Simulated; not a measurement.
Computed results, one entry a study.

**Molecular dynamics of glassy 58SiO2-11Na2O-13BaO-18CaO (mol %) (102 atoms)**

The cell holds 102 atoms: 22 Si, 8 Na, 5 Ba, 7 Ca and 60 O. Cell: a = 11.396 Å, b = 11.396 Å, c = 11.396 Å, α = 90.0°, β = 90.0°, γ = 90.0°. 102 atoms (22 Si, 8 Na, 5 Ba, 7 Ca, 60 O) placed at random at 3.02 g/cm^3, melted at 4000 K for 10 ps at fixed volume with the Morse and Coulomb pair potential with partial charges (Pedone, Malavasi, Menziani, Cormack and Segre, J. Phys. Chem. B 110, 11780 (2006)). Quenched from 4000 K to 300 K at 50 K/ps and fixed volume, held 10 ps at zero pressure.

| Item | Value |
| --- | --- |
| method | Kohn-Sham DFT, PBE, PAW (set soft_2), plane waves |
| program | unnamed code |
| settings of one run | cutoff 420 eV, 1×1×1 k-mesh, fixed occupations, threads 4, repeats 1×1×1 |
| cost | 3 runs, 39 min in all on 4 threads of Arm Neoverse V2, shared host (the runs of this entry) |
| notes | One k-point samples the zone, so gaps and level spacings can miss the band edges. The run spans 0.20 ps, too short for its means to be equilibrium values. Between filled and empty levels lie 2.77 eV (at Γ alone); a semilocal functional tends to put such gaps too low. In a disordered cell it changes from sample to sample, and tail or defect levels can set it. The pressure of 1.7 GPa is that of one thermal frame at a volume set beforehand, without the kinetic term. The levels lack spin–orbit coupling, which is large for the heavy elements here. |
| mean temperature, second half | 845.3 K |
| temperature swing, second half | 39.88 K |
| free energy per atom | -1004.9724 eV/atom |
| pressure | 1.749 GPa |
| r.m.s. force component | 1.18 eV/Å |
| spacing of highest filled and lowest empty level | 2.77 eV |
| wall time of the 3 DFT runs | 39 min |

Over the second half of 200 fs the temperature averages 845 K with swings of 40 K r.m.s. The count of bonds goes from 216 in the first frame to 217 in the last, by one set of cutoffs: 11 pairs passed out of them and 12 came within.

[Hosts, paths, dates, database ids (printed as entryN), source tags and the programs' standing remarks are cut or masked in the printed files.]
